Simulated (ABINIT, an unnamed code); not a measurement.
# NbC (Niobocarbide): electron-phonon coupling, part 5 of 6

How strong is the electron-phonon coupling in NbC (Niobocarbide)?

ABINIT 10.8.3; DFT PBE, scalar-relativistic, plane waves, PseudoDojo norm-conserving pseudopotentials.

So far, electron-phonon coupling constant: step 10 (electron-phonon sums) 0.953. Also logarithmic mean frequency weighted by the coupling (K): step 10 292. The relaxed cell has a = 4.486 Å (conventional setting).

## (11) Coupling on the Fermi surface

The same sum with Gaussians of 0.14 eV shows how far λ hangs on the way of summing.

Input file eph.abi:

```
# electron-phonon driver
optdriver 7
eph_task 1
getwfk_filepath "nscfo_WFK"
getddb_filepath "all_DDB"
getdvdb_filepath "all_DVDB"
ddb_ngqpt 4 4 4
eph_intmeth 1
eph_fsmear 0.005
eph_fsewin 0.15
symdynmat 0
dipdip 0
dipquad 0
quadquad 0
ph_ngqpt 12 12 12
ph_nqshift 1
ph_qshift 0.0 0.0 0.0
ph_intmeth 1
ph_smear 3.0 meV
ph_ndivsm 8
ph_nqpath 3
ph_qpath 
    0.0 0.0 0.0
    0.5 0.0 0.5
    0.625 0.25 0.625
prtphdos 0

# basis, mesh and filling
ecut 37.0
ngkpt 24 24 24
nshiftk 1
shiftk 0.0 0.0 0.0
istwfk *1
occopt 7
tsmear 0.01
nband 15
nstep 100
diemac 1000000.0
prtebands 0
prtgsr 0

# cell and atoms
acell 5.994742555 5.994742555 5.994742555
rprim 
    0.0 0.7071067812 0.7071067812
    0.7071067812 0.0 0.7071067812
    0.7071067812 0.7071067812 0.0
ntypat 2
znucl 41 6
natom 2
typat 1 2
xred 
    0.0 0.0 0.0
    0.5 0.5 0.5
pp_dirpath "./pseudo"
pseudos "Nb.upf, C.upf"
```

Started as:

```bash
$ OMP_NUM_THREADS=1 mpirun -n 16 abinit eph.abi > eph.log
```

eph.abo, the main output file:

```text
[banners, grids, parts of the stress and lines that vanish by symmetry left out]
- input  file    -> eph.abi
- output file    -> eph.abo
- root for input  files -> ephi
- root for output files -> epho

 Symmetries : space group Fm -3 m (#225); Bravais cF (face-center cubic)
================================================================================
 Values of the parameters that define the memory need of the present run
     intxc =       0    ionmov =       0      iscf =       7    lmnmax =       6
     lnmax =       6     mgfft =      36  mpssoang =       3    mqgrid =    3001
     natom =       2  nloc_mem =       1    nspden =       1   nspinor =       1
    nsppol =       1      nsym =      48    n1xccc =    2501    ntypat =       2
    occopt =       7   xclevel =       2
-    mband =          15        mffmem =           1         mkmem =          26
       mpw =        1660          nfft =       46656          nkpt =         413
================================================================================
================================================================================

--------------------------------------------------------------------------------
------------- Echo of variables that govern the present computation ------------
--------------------------------------------------------------------------------
-
- outvars: echo of selected default values
-   iomode0 =  0 , fftalg0 =312 , wfoptalg0 =  0
-
- outvars: echo of global parameters not present in the input file
-  max_nthreads =    1
-
 -outvars: echo values of preprocessed input variables --------
            acell      5.9947425550E+00  5.9947425550E+00  5.9947425550E+00 Bohr
              amu      9.29063800E+01  1.20110000E+01
        ddb_ngqpt        4    4    4
           dipdip           0
          dipquad           0
             ecut      3.70000000E+01 Hartree
       eph_fsewin      1.50000000E-01 Hartree
       eph_fsmear      5.00000000E-03 Hartree
      eph_intmeth           1
-          fftalg         312
           istwfk        1    0    0    0    0    0    0    0    0    0
                         0    0    1    0    0    0    0    0    0    0
                         0    0    0    0    0    0    0    0    0    0
                         0    0    0    0    0    0    0    0    0    0
                         0    0    0    0    0    0    0    0    0    0
                       outvar_i_n : Printing only first  50 k-points.
              ixc     -101130
              kpt      0.00000000E+00  0.00000000E+00  0.00000000E+00
                       4.16666667E-02  0.00000000E+00  0.00000000E+00
                       8.33333333E-02  0.00000000E+00  0.00000000E+00
                       1.25000000E-01  0.00000000E+00  0.00000000E+00
                       [...]
                       outvar_i_n : Printing only first  50 k-points.
         kptrlatt       24    0    0      0   24    0      0    0   24
          kptrlen      1.43873821E+02
P           mkmem          26
            natom           2
            nband          15
            ngfft          36      36      36
             nkpt         413
            nstep         100
             nsym          48
           ntypat           2
              occ      2.000000  2.000000  2.000000  2.000000  2.000000  2.000000
                       2.000000  2.000000  1.000000  0.000000  0.000000  0.000000
                       0.000000  0.000000  0.000000
                       2.000000  2.000000  2.000000  2.000000  2.000000  2.000000
                       [...]
                       prtocc : prtvol=0, do not print more k-points.
           occopt           7
        optdriver           7
       ph_intmeth        1
        ph_ndivsm           8
         ph_ngqpt       12   12   12
        ph_nqpath           3
         ph_smear      1.10247967E-04 Hartree
        prtebands           0
           prtgsr           0
         prtphdos           0
         quadquad           0
            rprim      0.0000000000E+00  7.0710678120E-01  7.0710678120E-01
                       7.0710678120E-01  0.0000000000E+00  7.0710678120E-01
                       7.0710678120E-01  7.0710678120E-01  0.0000000000E+00
          spgroup         225
        symdynmat        0
           symrel      1  0  0   0  1  0   0  0  1      -1  0  0   0 -1  0   0  0 -1
                       0 -1  1   0 -1  0   1 -1  0       0  1 -1   0  1  0  -1  1  0
                      -1  0  0  -1  0  1  -1  1  0       1  0  0   1  0 -1   1 -1  0
                       0  1 -1   1  0 -1   0  0 -1       0 -1  1  -1  0  1   0  0  1
                       [...]
            typat      1  2
              wtk        0.00007    0.00058    0.00058    0.00058    0.00058    0.00058
                         0.00058    0.00058    0.00058    0.00058    0.00058    0.00058
                         0.00029    0.00043    0.00174    0.00174    0.00174    0.00174
                         0.00174    0.00174    0.00174    0.00174    0.00174    0.00174
                       [...]
                       outvars : Printing only first  50 k-points.
           xangst      0.0000000000E+00  0.0000000000E+00  0.0000000000E+00
                       2.2431415082E+00  2.2431415082E+00  2.2431415082E+00
            xcart      0.0000000000E+00  0.0000000000E+00  0.0000000000E+00
                       4.2389231122E+00  4.2389231122E+00  4.2389231122E+00
             xred      0.0000000000E+00  0.0000000000E+00  0.0000000000E+00
                       5.0000000000E-01  5.0000000000E-01  5.0000000000E-01
            znucl       41.00000    6.00000

================================================================================

 chkinp: Checking input parameters for consistency.

================================================================================
== DATASET  1 ==================================================================
-   mpi_nproc: 16, omp_nthreads: 1 (-1 if OMP is not activated)

--- !DatasetInfo
iteration_state: {dtset: 1, }
dimensions: {natom: 2, nkpt: 413, mband: 15, nsppol: 1, nspinor: 1, nspden: 1, mpw: 1660, }
cutoff_energies: {ecut:  37.0, pawecutdg:  -1.0, }
electrons: {nelect:   1.70000000E+01, charge:   0.00000000E+00, occopt:   7.00000000E+00, tsmear:   1.00000000E-02, }
meta: {optdriver: 7, eph_task: 1, }
...

 mkfilename: getwfk from: nscfo_WFK

 mkfilename: getddb from: all_DDB

 mkfilename: getdvdb from: all_DVDB

- Reading GS states from WFK file: nscfo_WFK
- Reading DDB from file: all_DDB
- Reading DVDB from file: all_DVDB

  ==== Info on the Cryst% object ====
 Real(R)+Recip(G) space primitive vectors, cartesian coordinates (Bohr,Bohr^-1):
 R(1)=  0.0000000  4.2389231  4.2389231  G(1)= -0.1179545  0.1179545  0.1179545
 R(2)=  4.2389231  0.0000000  4.2389231  G(2)=  0.1179545 -0.1179545  0.1179545
 R(3)=  4.2389231  4.2389231  0.0000000  G(3)=  0.1179545  0.1179545 -0.1179545
 Unit cell volume ucvol=  1.5233392E+02 bohr^3
 Angles (23,13,12)=  6.00000000E+01  6.00000000E+01  6.00000000E+01 degrees
 Time-reversal symmetry is present
 Reduced atomic positions [iatom, xred, symbol]:
    1)    0.0000000  0.0000000  0.0000000  Nb
    2)    0.5000000  0.5000000  0.5000000   C

 DDB file with 8 blocks has been read.
- Cannot find dielectric tensor and Born effective charges in DDB file: all_DDB
 Values initialized with zeros.
- Cannot find quadrupole tensor in DDB file: all_DDB
 Values initialized with zeros.
       Homogeneous q point set in the B.Z.
 Grid q points  :       64
  1)   0.00000000E+00  0.00000000E+00  0.00000000E+00
  2)   2.50000000E-01  0.00000000E+00  0.00000000E+00
  3)   5.00000000E-01  0.00000000E+00  0.00000000E+00
  4)  -2.50000000E-01  0.00000000E+00  0.00000000E+00
  5)   0.00000000E+00  2.50000000E-01  0.00000000E+00
  6)   2.50000000E-01  2.50000000E-01  0.00000000E+00
  7)   5.00000000E-01  2.50000000E-01  0.00000000E+00
  8)  -2.50000000E-01  2.50000000E-01  0.00000000E+00
  9)   0.00000000E+00  5.00000000E-01  0.00000000E+00
 10)   2.50000000E-01  5.00000000E-01  0.00000000E+00
 11)   5.00000000E-01  5.00000000E-01  0.00000000E+00
 12)  -2.50000000E-01  5.00000000E-01  0.00000000E+00
 13)   0.00000000E+00 -2.50000000E-01  0.00000000E+00
 14)   2.50000000E-01 -2.50000000E-01  0.00000000E+00
[...]
58)   2.50000000E-01  5.00000000E-01 -2.50000000E-01
 59)   5.00000000E-01  5.00000000E-01 -2.50000000E-01
 60)  -2.50000000E-01  5.00000000E-01 -2.50000000E-01
 61)   0.00000000E+00 -2.50000000E-01 -2.50000000E-01
 62)   2.50000000E-01 -2.50000000E-01 -2.50000000E-01
 63)   5.00000000E-01 -2.50000000E-01 -2.50000000E-01
 64)  -2.50000000E-01 -2.50000000E-01 -2.50000000E-01

 The interatomic forces have been obtained

--- Pseudopotential description ------------------------------------------------
- pspini: atom type   1  psp file is ./pseudo/Nb.upf

- pspini: atom type   2  psp file is ./pseudo/C.upf

   3.40315009E+02                                ecore*ucvol(ha*bohr**3)
--------------------------------------------------------------------------------

 Linear tetrahedron method.
 Mesh step:  10.0 (meV) with npts: 7733
 From emin: -44.7 to emax:  32.7 (eV)
 Number of k-points in the IBZ: 413
 Fermi level:   1.51933588E+01 (eV)
 Total electron DOS at Fermi level in states/eV:   7.39892256E-01
 Total number of electrons at eF:   17.0

- Writing electron DOS to file: epho_EDOS

 ==== Fermi surface info ====
 FS integration done with gaussian method and broadening:  0.1 (meV)
 Total number of k-points in the full mesh: 13824
 For spin: 1
    Number of BZ k-points close to the Fermi surface: 13824 [100.0 %]
    Maximum number of bands crossing the Fermi level: 8
    min band: 6
    Max band: 13

 q-point =    0.000000E+00    0.000000E+00    0.000000E+00
 Mode number    Frequency (Ha)  Linewidth (Ha)  Lambda(q,n)
    1        0.000000E+00    0.000000E+00    0.000000E+00
    2        0.000000E+00    0.000000E+00    0.000000E+00
    3        0.000000E+00    0.000000E+00    0.000000E+00
    4        2.357336E-03    1.246289E-06    3.545739E-03
    5        2.357336E-03    1.246289E-06    3.545738E-03
    6        2.357336E-03    1.246289E-06    3.545738E-03

 q-point =    2.500000E-01    0.000000E+00    0.000000E+00
 Mode number    Frequency (Ha)  Linewidth (Ha)  Lambda(q,n)
    1        6.162754E-04    2.535477E-06    1.055458E-01
    2        6.162754E-04    2.535476E-06    1.055458E-01
    3        9.806380E-04    5.060162E-06    8.319132E-02
    4        2.493730E-03    3.625539E-05    9.217322E-02
    5        2.493730E-03    3.625540E-05    9.217325E-02
    6        2.735234E-03    1.924653E-05    4.067188E-02

 q-point =    5.000000E-01    0.000000E+00    0.000000E+00
 Mode number    Frequency (Ha)  Linewidth (Ha)  Lambda(q,n)
    1        4.577317E-04    1.496598E-05    1.129313E+00
    2        4.577317E-04    1.496597E-05    1.129312E+00
[...]
q-point =    2.500000E-01    2.500000E-01    0.000000E+00
 Mode number    Frequency (Ha)  Linewidth (Ha)  Lambda(q,n)
[...]
q-point =    5.000000E-01    2.500000E-01    0.000000E+00
 Mode number    Frequency (Ha)  Linewidth (Ha)  Lambda(q,n)
[...]
q-point =   -2.500000E-01    2.500000E-01    0.000000E+00
 Mode number    Frequency (Ha)  Linewidth (Ha)  Lambda(q,n)
[...]
q-point =    5.000000E-01    5.000000E-01    0.000000E+00
 Mode number    Frequency (Ha)  Linewidth (Ha)  Lambda(q,n)
[...]
6        2.613777E-03    2.058277E-05    4.763188E-02

 q-point =   -2.500000E-01    5.000000E-01    2.500000E-01
 Mode number    Frequency (Ha)  Linewidth (Ha)  Lambda(q,n)
    1        8.011916E-04    1.311374E-05    3.229867E-01
    2        9.950772E-04    3.014475E-06    4.813147E-02
    3        9.950772E-04    3.014485E-06    4.813163E-02
    4        2.453361E-03    3.806116E-05    9.997472E-02
    5        2.453361E-03    3.806118E-05    9.997476E-02
    6        2.665031E-03    3.923096E-05    8.732837E-02

 lambda=   0.9459

== END DATASET(S) ==============================================================
================================================================================

 -outvars: echo values of variables after computation
            acell      5.9947425550E+00  5.9947425550E+00  5.9947425550E+00 Bohr
           etotal      0.0000000000E+00
            fcart      0.0000000000E+00  0.0000000000E+00  0.0000000000E+00
           strten      0.0000000000E+00  0.0000000000E+00  0.0000000000E+00
================================================================================
```

Read from the output:

| Property | Result |
| --- | --- |
| electron-phonon coupling constant | 0.9459 |
| logarithmic mean frequency weighted by the coupling | 286.6 K |

Couplings of single modes at the solved wavevectors; frequencies and widths converted from Hartree. Mode couplings, the first 40 of 45 rows:

```csv
q (fractions),mode,frequency (cm⁻¹),lambda,linewidth (GHz)
0 0 0,4,517.4,0.0035,8.2
0 0 0,5,517.4,0.0035,8.2
0 0 0,6,517.4,0.0035,8.2
0.25 0 0,1,135.3,0.1055,16.68
0.25 0 0,2,135.3,0.1055,16.68
0.25 0 0,3,215.2,0.0832,33.29
0.25 0 0,4,547.3,0.0922,238.6
0.25 0 0,5,547.3,0.0922,238.6
0.25 0 0,6,600.3,0.0407,126.6
0.5 0 0,1,100.5,1.129,98.47
0.5 0 0,2,100.5,1.129,98.47
0.5 0 0,3,146.1,2.031,374.6
0.5 0 0,4,576.7,0.049,140.8
0.5 0 0,5,576.7,0.049,140.8
0.5 0 0,6,639,0.1078,380.2
0.25 0.25 0,1,152.6,0.0587,11.81
0.25 0.25 0,2,152.6,0.0587,11.81
0.25 0.25 0,3,190.6,0.2188,68.66
0.25 0.25 0,4,519.9,0.0514,120.1
0.25 0.25 0,5,519.9,0.0514,120.1
0.25 0.25 0,6,605.8,0.0564,178.9
0.5 0.25 0,1,171.4,0.1263,32.07
0.5 0.25 0,2,186,0.0416,12.42
0.5 0.25 0,3,217.7,0.1086,44.45
0.5 0.25 0,4,553.7,0.0679,179.8
0.5 0.25 0,5,569.2,0.0451,126.2
0.5 0.25 0,6,587.5,0.0671,200
-0.25 0.25 0,1,126.6,0.2714,37.58
-0.25 0.25 0,2,172.7,1.067,275.1
-0.25 0.25 0,3,194.3,0.0349,11.4
-0.25 0.25 0,4,522,0.0721,169.8
-0.25 0.25 0,5,573.5,0.0531,150.9
-0.25 0.25 0,6,614.3,0.0982,320.1
0.5 0.5 0,1,198.3,0.0699,23.75
0.5 0.5 0,2,198.3,0.0699,23.75
0.5 0.5 0,3,231.4,0.0691,31.96
0.5 0.5 0,4,535.6,0.0483,119.7
0.5 0.5 0,5,535.6,0.0483,119.7
0.5 0.5 0,6,573.7,0.0476,135.4
-0.25 0.5 0.25,1,175.8,0.323,86.28
```

The run also writes an interpolated α²F; it is smeared by 3 meV, which distorts soft spectra, and is not used here.

λ sums to 0.95 on the q mesh, where the acoustic modes at Γ count as zero, against 0.95 by tetrahedra; the strongest single coupling, 2.0, is that of mode 3 at q = (0.5 0 0).

## (12) Electron-phonon sums

The same sum with Gaussians of 0.27 eV shows how far λ hangs on the way of summing.

eph.abi: that of step 11 with these lines changed.

```diff
@@ -8,3 +8,3 @@
 eph_intmeth 1
-eph_fsmear 0.005
+eph_fsmear 0.01
 eph_fsewin 0.15
```

eph.abo, the main output file:

```text
[banners, grids, parts of the stress and lines that vanish by symmetry left out]
- input  file    -> eph.abi
- output file    -> eph.abo
- root for input  files -> ephi
[...]
Symmetries : space group Fm -3 m (#225); Bravais cF (face-center cubic)
[...]
mpw =        1660          nfft =       46656          nkpt =         413
[...]
== DATASET  1 ==================================================================
[...]
cutoff_energies: {ecut:  37.0, pawecutdg:  -1.0, }
[...]
Total number of k-points in the full mesh: 13824
[...]
lambda=   0.8970
[...]
fcart      0.0000000000E+00  0.0000000000E+00  0.0000000000E+00
           strten      0.0000000000E+00  0.0000000000E+00  0.0000000000E+00
================================================================================

[key lines of the parts left out:]
Fermi level:   1.51933588E+01 (eV)
```

Read from the output:

| Quantity | Value |
| --- | --- |
| electron-phonon coupling constant | 0.897 |
| logarithmic mean frequency weighted by the coupling | 293.3 K |

Couplings of single modes at the solved wavevectors; frequencies and widths converted from Hartree. Mode couplings, the first 40 of 45 rows:

```csv
q (fractions),mode,frequency (cm⁻¹),lambda,linewidth (GHz)
0 0 0,4,517.4,0.0169,39.13
0 0 0,5,517.4,0.0169,39.13
0 0 0,6,517.4,0.0169,39.13
0.25 0 0,1,135.3,0.1002,15.83
0.25 0 0,2,135.3,0.1002,15.83
0.25 0 0,3,215.2,0.0701,28.06
0.25 0 0,4,547.3,0.083,214.9
0.25 0 0,5,547.3,0.083,214.9
0.25 0 0,6,600.3,0.0368,114.7
0.5 0 0,1,100.5,0.9,78.48
0.5 0 0,2,100.5,0.9,78.48
0.5 0 0,3,146.1,1.585,292.3
0.5 0 0,4,576.7,0.0397,114.2
0.5 0 0,5,576.7,0.0397,114.2
0.5 0 0,6,639,0.0771,272
0.25 0.25 0,1,152.6,0.0597,12.03
0.25 0.25 0,2,152.6,0.0597,12.03
0.25 0.25 0,3,190.6,0.2279,71.51
0.25 0.25 0,4,519.9,0.0479,111.8
0.25 0.25 0,5,519.9,0.0479,111.8
0.25 0.25 0,6,605.8,0.0676,214.4
0.5 0.25 0,1,171.4,0.1534,38.93
0.5 0.25 0,2,186,0.0668,19.94
0.5 0.25 0,3,217.7,0.1439,58.9
0.5 0.25 0,4,553.7,0.0725,192.1
0.5 0.25 0,5,569.2,0.0468,131.1
0.5 0.25 0,6,587.5,0.067,199.8
-0.25 0.25 0,1,126.6,0.3605,49.92
-0.25 0.25 0,2,172.7,0.8152,210.1
-0.25 0.25 0,3,194.3,0.041,13.39
-0.25 0.25 0,4,522,0.071,167.2
-0.25 0.25 0,5,573.5,0.065,184.6
-0.25 0.25 0,6,614.3,0.081,264
0.5 0.5 0,1,198.3,0.0893,30.33
0.5 0.5 0,2,198.3,0.0893,30.33
0.5 0.5 0,3,231.4,0.0482,22.28
0.5 0.5 0,4,535.6,0.058,143.7
0.5 0.5 0,5,535.6,0.058,143.7
0.5 0.5 0,6,573.7,0.042,119.5
-0.25 0.5 0.25,1,175.8,0.4274,114.2
```

The run also writes an interpolated α²F; it is smeared by 3 meV, which distorts soft spectra, and is not used here.

λ sums to 0.90 on the q mesh, where the acoustic modes at Γ count as zero, against 0.95 by tetrahedra; the strongest single coupling, 1.6, is that of mode 3 at q = (0.5 0 0).

## (13) The ways of summing compared

On a dense enough mesh, tetrahedra and narrow Gaussians give the same coupling.

λ by way of summing:

```csv
Fermi-surface sums,lambda (q mesh),ω_log (K)
tetrahedra,0.9528,292.4
Gaussian 0.005 Ha,0.9459,286.6
Gaussian 0.01 Ha,0.897,293.3
```

On the q mesh λ spans 0.90 to 0.95, so the totals agree within 6 %; the q mesh is not tested by this.

## (14) Transition temperature

The McMillan formula in Allen and Dynes' form turns λ and ω_log into an estimate; the Coulomb term μ* isn't computed, so a range is typed.

From lambda and omega_log of the tetrahedron sum on the q mesh; mu* is typed. Tc by μ*:

```csv
mu*,Tc (K)
0.1,18.9
0.13,16
0.16,13.3
```

With λ = 0.95 (the sum on the mesh) the estimate falls from 19 to 13 K over the range of μ*; Tc hangs exponentially on λ, whose q mesh was not tested.

[end of part 5 of 6]

[Host names and launcher messages were left out of these logs when they were recorded.]

[Logs are printed without paths, hosts, clocks, repeated set-up lines and the standing remarks that a program may print on its own settings, such as how far it seeks lower states.]

[Hosts, paths, dates, database ids (printed as entryN), source tags and the programs' standing remarks are cut or masked in the printed files.]
